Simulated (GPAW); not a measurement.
Records of electronic-structure calculations.

**How RbBr absorbs and reflects light**

Symmetry: Fm-3m, No. 225, cubic system. Conventional cell: a = 6.854 Å, b = 6.854 Å, c = 6.854 Å, α = 90.00°, β = 90.00°, γ = 90.00°. Rb has 6 Br at 3.43 Å nearest. Nearest to Br lie 6 Rb at 3.43 Å. Farther neighbours and most contacts between anions are not listed.

```yaml
method: DFT, PBE, plane-wave PAW (GPAW data sets), scalar-relativistic, RPA, optical limit
program: GPAW 26.7.0
settings: response mesh 9×9×9, line width 0.15 eV, local field cutoff 50 eV, cutoff 500 eV, RPA kernel
cost: 1 run, 10 s in all on 1 thread of Arm Neoverse V1, shared host (the runs of this entry)
notes: The database entry behind the starting cell differs from later determinations by our own check (about 0.5 % short). Excitons and phonon-assisted transitions are missing; PBE gaps are as a rule too small, which pulls the onset down and ε∞ up. Distinct maxima of Im ε, read by a parabola through the highest points, lie at 5.42 eV (0.86), 7.25 eV (2.8), 9.38 eV (2.5) and 9.84 eV (2.7).
electronic_dielectric_constant_eps_infinity_mean_over_x_y_and_z_by_symmetry_where_fewer_were_run_rpa: 2.35
main_peak_of_im_epsilon_first_axis: 7.25 eV
centre_of_weight_of_the_strongest_loss_peak_in_the_window_first_axis: 11.7 eV
```

At this level (PBE, RPA) RbBr has ε∞ = 2.35 and n = 1.54 at 1550 nm, and Im ε peaks at 7.3 eV. Local fields change the static value along x from 2.81 to 2.35 (-16 %).

[Machine, clock and banner lines and Python warnings are left out of the logs.]

[Logs are printed without paths, hosts, clocks, repeated set-up lines and the standing remarks that a program may print on its own settings, such as how far it seeks lower states.]

[Hosts, paths, dates, database ids (printed as entryN), source tags and the programs' standing remarks are cut or masked in the printed files.]
